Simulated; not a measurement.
## Collinear magnetic orders of CrPdO2

Wanted: the moments of CrPdO2 and the energy of each order that was tried.

Calculated with an electronic-structure code; PBEsol with U = 3.5 eV on Cr d; plane-wave spin-polarised DFT, collinear, default PAW files, self-consistent single point.

Experimental background.

For PdCrO2, delafossite (NaCl-flux-grown single crystal, zero field, 2 K), “Magnetic structure of the conductive triangular-lattice antiferromagnet PdCrO2” (2014, arxiv:1403.2804) gives, by single-crystal neutron diffraction, magnetic refinement: moment (ordered moment per Cr, 120-degree structure models (3) and (4)) 2.2 μB [model-dependent refined moment; no uncertainty given; coplanar and non-coplanar models …].

Most raw output is cut from this account.

### 1. The structure

It takes space group R-3m (No. 166, trigonal). The conventional cell has a = 2.944 Å, b = 2.944 Å, c = 18.058 Å, α = 90.00°, β = 90.00°, γ = 120.00°. Nearest to Cr lie 6 O at 1.97 Å. Nearest to Pd lie 2 O at 2.01 Å. O has 3 Cr at 1.97 Å and 1 Pd at 2.01 Å nearest. Farther neighbours and most contacts between anions are not listed.

### 2. Run 1 (ferro +)

The first start has every moment pointing the same way.

input.yaml reads:

```yaml
crystal:
  lattice:
    - [1.4720562901, 0.8498920953, 6.0193976397]
    - [-1.4720562901, 0.8498920953, 6.0193976397]
    - [0.0, -1.6997841907, 6.0193976397]
  atoms:
    - { symbol: Cr, position: [0.5, 0.5, 0.5], spin: 3.0 }
    - { symbol: Pd, position: [0.0, 0.0, 0.0] }
    - { symbol: O, position: [0.88867409, 0.88867409, 0.88867409] }
    - { symbol: O, position: [0.11132591, 0.11132591, 0.11132591] }
magnetization:
  spin_polarized: true
kpoints:
  mp_grid: { grid: [10, 10, 10] }
hamiltonian:
  xc: pbesol
  hubbard: { sites: [{ species: Cr, l: d, u_eff: 3.5 }] }
scf:
  occupations: { method: fermi_dirac, width: 0.02 }
checkpoint:
  write: ground.run
  compress: false
  write_wavefunctions: false
  write_every: 100000
```

Run with:

```bash
> dft run input.yaml --threads 4 --pin off --max-ram 8192MiB --backend cpu --events-out ev --progress --plain --runs-dir out
```

Wall time 7 s (4 threads of Arm Neoverse V1, shared host); peak memory 0.56 GiB.

Site moment by atom:

```
atom  site moment (μB)
 Cr1              2.45
 Pd2             -0.09
  O3             -0.04
  O4             -0.04
```

The run ends ferromagnetic, with moments up to 2.45 μB.

### 3. Start 2: antiferro q=(0,0,1/2) +−

Wavevectors q are in fractions of the reciprocal vectors of the first cell as typed.

Now an order with opposed moments, at the same cutoff and smearing.

The shells start from the occupation matrices of the lowest run so far, in the hope that the orders share one orbital state.

This order needs a doubled cell of 8 atoms.

input.yaml reads:

```yaml
crystal:
  lattice:
    - [1.4720562901, 0.8498920953, 6.0193976397]
    - [-1.4720562901, 0.8498920953, 6.0193976397]
    - [0.0, -3.3995683814, 12.0387952794]
  atoms:
    - { symbol: Cr, position: [0.5, 0.5, 0.25], spin: 3.0 }
    - { symbol: Cr, position: [0.5, 0.5, 0.75], spin: -3.0 }
    - { symbol: Pd, position: [0.0, 0.0, 0.0] }
    - { symbol: Pd, position: [0.0, 0.0, 0.5] }
    - { symbol: O, position: [0.88867409, 0.88867409, 0.444337045] }
    - { symbol: O, position: [0.88867409, 0.88867409, 0.944337045] }
    - { symbol: O, position: [0.11132591, 0.11132591, 0.055662955] }
    - { symbol: O, position: [0.11132591, 0.11132591, 0.555662955] }
magnetization:
  spin_polarized: true
kpoints:
  mp_grid: { grid: [10, 10, 5] }
hamiltonian:
  xc: pbesol
  hubbard:
    occupation_matrices:
      a0_more:
        matrix:
          - [0.9799, 0.0, 0.0, 0.0, 0.0]
          - [0.0, 0.5757, 0.0, 0.0, -0.299]
          - [0.0, 0.0, 0.5757, -0.299, 0.0]
          - [0.0, 0.0, -0.299, 0.7586, 0.0]
          - [0.0, -0.299, 0.0, 0.0, 0.7586]
      a0_less:
        matrix:
          - [0.0788, 0.0, 0.0, 0.0, 0.0]
          - [0.0, 0.1802, 0.0, 0.0, 0.0729]
          - [0.0, 0.0, 0.1802, 0.0729, 0.0]
          - [0.0, 0.0, 0.0729, 0.1459, 0.0]
          - [0.0, 0.0729, 0.0, 0.0, 0.1459]
    sites:
      - { site: 0, l: d, u_eff: 3.5, starting_ns: [{ spin: up, occupation_matrix: a0_more }, { spin: down, occupation_matrix: a0_less }] }
      - { site: 1, l: d, u_eff: 3.5, starting_ns: [{ spin: up, occupation_matrix: a0_less }, { spin: down, occupation_matrix: a0_more }] }
scf:
  occupations: { method: fermi_dirac, width: 0.02 }
  lower_state_search: "off"
checkpoint:
  write: ground.run
  compress: false
  write_wavefunctions: false
  write_every: 100000
output:
  write_density: true
  write_potential: true
  elf: true
  volumetric_format: npy
```

Elapsed: 19 s, on 4 threads; peak memory 1.3 GiB.

Site moment by atom:

```
atom  site moment (μB)
 Cr1              2.41
 Cr2             -2.41
 Pd3              0.00
 Pd4              0.00
  O5             -0.01
  O6              0.01
  O7             -0.01
  O8              0.01
```

The run ends antiferromagnetic, with moments up to 2.41 μB, 0.957 meV an atom above the first run in free energy.

### 4. Run 3 (antiferro q=(0,1/2,1/2) +−)

A self-consistent run from these starting moments shows which magnetic state they lead to.

The shells start from the occupation matrices of the lowest run so far, in the hope that the orders share one orbital state.

This order needs a doubled cell of 8 atoms.

This run holds the same structure in another cell (b 6.255 → 12.510 Å, c 12.510 → 12.158 Å, α 27.2 → 13.6°, β 27.2 → 23.8°).

input.yaml, the sections that differ from step 3:

```yaml
crystal:
  lattice:
    - [1.4720562901, 0.8498920953, 6.0193976397]
    - [-2.9441125802, 1.6997841906, 12.0387952794]
    - [-1.4720562901, -0.8498920954, 12.0387952794]
  atoms:
    - { symbol: Cr, position: [0.5, 0.0, 0.5], spin: 3.0 }
    - { symbol: Cr, position: [0.5, 0.5, 0.5], spin: -3.0 }
    - { symbol: Pd, position: [0.0, 0.0, 0.0] }
    - { symbol: Pd, position: [0.0, 0.5, 0.0] }
    - { symbol: O, position: [0.88867409, 0.0, 0.88867409] }
    - { symbol: O, position: [0.88867409, 0.5, 0.88867409] }
    - { symbol: O, position: [0.11132591, 0.0, 0.11132591] }
    - { symbol: O, position: [0.11132591, 0.5, 0.11132591] }
kpoints:
  mp_grid: { grid: [10, 5, 10] }
# magnetization, hamiltonian, scf, checkpoint: as in step 3
# output: removed
```

Elapsed: 21 s, on 4 threads; peak memory 1.4 GiB.

Site moment by atom:

```
atom  site moment (μB)
 Cr1              2.41
 Cr2             -2.41
 Pd3             -0.01
 Pd4              0.01
  O5              0.01
  O6             -0.01
  O7              0.01
  O8             -0.01
```

The run ends antiferromagnetic, with moments up to 2.41 μB, 1.47 meV an atom above the first run in free energy.

### 5. Start 4: antiferro q=(1/2,1/2,1/2) +−

The density is converged from the given moments; the state reached depends on that start.

To compare like with like, the orbital state of the lowest run so far is carried over.

The cell is doubled to 8 atoms to hold this order.

This run holds the same structure in another cell (a 6.255 → 12.510 Å, b 12.510 → 12.158 Å, α 13.6 → 13.9°, β 23.8 → 13.6°, γ 27.2 → 13.6°).

input.yaml, the sections that differ from step 4:

```yaml
crystal:
  lattice:
    - [2.9441125802, 1.6997841906, 12.0387952794]
    - [0.0, 1.6997841906, 12.0387952794]
    - [1.4720562901, -0.8498920954, 12.0387952794]
  atoms:
    - { symbol: Cr, position: [0.75, 0.5, 0.5], spin: 3.0 }
    - { symbol: Cr, position: [0.25, 0.5, 0.5], spin: -3.0 }
    - { symbol: Pd, position: [0.0, 0.0, 0.0] }
    - { symbol: Pd, position: [0.5, 0.0, 0.0] }
    - { symbol: O, position: [0.555662955, 0.88867409, 0.88867409] }
    - { symbol: O, position: [0.055662955, 0.88867409, 0.88867409] }
    - { symbol: O, position: [0.944337045, 0.11132591, 0.11132591] }
    - { symbol: O, position: [0.444337045, 0.11132591, 0.11132591] }
kpoints:
  mp_grid: { grid: [5, 10, 10] }
# magnetization, hamiltonian, scf, checkpoint: as in step 4
```

Elapsed: 10 s, on 4 threads; peak memory 0.77 GiB; 38 s of CPU time.

The run ends antiferromagnetic, with moments up to 2.44 μB, 0.971 meV an atom above the first run in free energy.

### 6. Ranking

Lowest of the starts tried; no proof of the ground state. Ranking, by row:

```
                 typed order        final state  order kept  energy over the lowest (meV an atom)  energy (meV a magnetic atom)  largest moment (μB)  net moment (μB a cell)  atoms
                     ferro +      ferromagnetic         yes                                     0                             0                2.446                   2.827      4
    antiferro q=(0,0,1/2) +-  antiferromagnetic         yes                                 0.957                         3.828                2.411                       0      8
antiferro q=(1/2,1/2,1/2) +-  antiferromagnetic         yes                                 0.971                         3.885                2.442                       0      8
  antiferro q=(0,1/2,1/2) +-  antiferromagnetic         yes                                 1.471                         5.885                2.414                       0      8
```

### 7. Do the couplings give these energies?

Couplings from a run on the lowest state (constrained moments), the nearest shells, then any above a tenth of the largest J:

```
 pair  distance (Å)  mean J (meV)  range within the shell (meV)
Cr–Cr          2.94         0.127                             0
Cr–Cr          5.10        0.0518                             0
Cr–Cr          5.89       -0.0435                             0
Cr–Cr          6.25         0.141                             0
Cr–Cr          6.91        -0.152                             0
Cr–Cr          7.51        0.0302                             0
Cr–Cr          7.79        0.0383                             0
Cr–Cr          8.59       -0.0271                             0
Cr–Cr          8.83       -0.0183                             0
Cr–Cr          9.55        0.0188                             0
Cr–Cr         10.62        0.0373                             0
```

With E = −Σ J e·e over ordered pairs, summed pair by pair out to 11.78 Å, the orders cost (meV a magnetic atom):

```
                 typed order  self-consistent  from the couplings
                     ferro +              0.0                 0.0
    antiferro q=(0,0,1/2) +-              3.8                 1.7
antiferro q=(1/2,1/2,1/2) +-              3.9                 0.6
  antiferro q=(0,1/2,1/2) +-              5.9                 3.9
```

### 8. Results

```
lowest state found                : ferromagnetic (typed ferro +)
largest site moment in that state : 2.45 μB
net moment a cell in that state   : 2.83 μB
next state                        : antiferromagnetic, 3.83 meV a magnetic atom higher
```

In words: Of the runs that finished, the ferromagnetic state from the start «ferro +» lies lowest, with moments up to 2.45 μB, 3.8 meV a magnetic atom below the next, an antiferromagnetic state. The moments on Cr change by no more than 2 % between the orders, so they keep their size. The couplings rank the orders otherwise than the self-consistent runs; why was not tested. These are free energies at a smearing of 0.02 eV; extrapolated to zero width the step to the next state is 4.45 meV a magnetic atom.

To bear in mind: Only free energies at a smearing of 0.02 eV are compared; with states at the Fermi level the differences shift at zero width. Only 4 distinct collinear end states were compared; further patterns, canted and longer-period orders are not in the ranking. Computed site moments are spin alone, inside a sphere; measured ones hold the orbital part as well. The cell is a computed entry of a database, at its computed volume; whether it is the phase that this substance takes at low temperature was not checked, so the results belong to this structure alone. This state has no gap, for one spin at least. Whether the real crystal is a metal was not checked: correlation or a distortion that this level or cell lacks can open a gap in such compounds, and a U can create order in a metal.

Computed beside measured:

| quantity | measured | PBEsol with U = 3.5 eV on Cr d |
| --- | --- | --- |
| moment (Cr) (μB) | 2.2 | 2.45 (+11.2 %) |

Measured values from arxiv:1403.2804 (2014).

How well it matches: The moment is off by +11.2 %. No cell relaxation is part of this session.

[Logs and program files are shortened in this print: banners, set-up blocks, solver, clock and traceback lines can be left out without a mark of their own.]

[Logs are printed without paths, hosts, clocks, repeated set-up lines and the standing remarks that a program may print on its own settings, such as how far it seeks lower states.]

[Hosts, paths, dates, database ids (printed as entryN), source tags and the programs' standing remarks are cut or masked in the printed files.]

[Where a cell is said to come from a database of computed structures, the database is the Materials Project.]
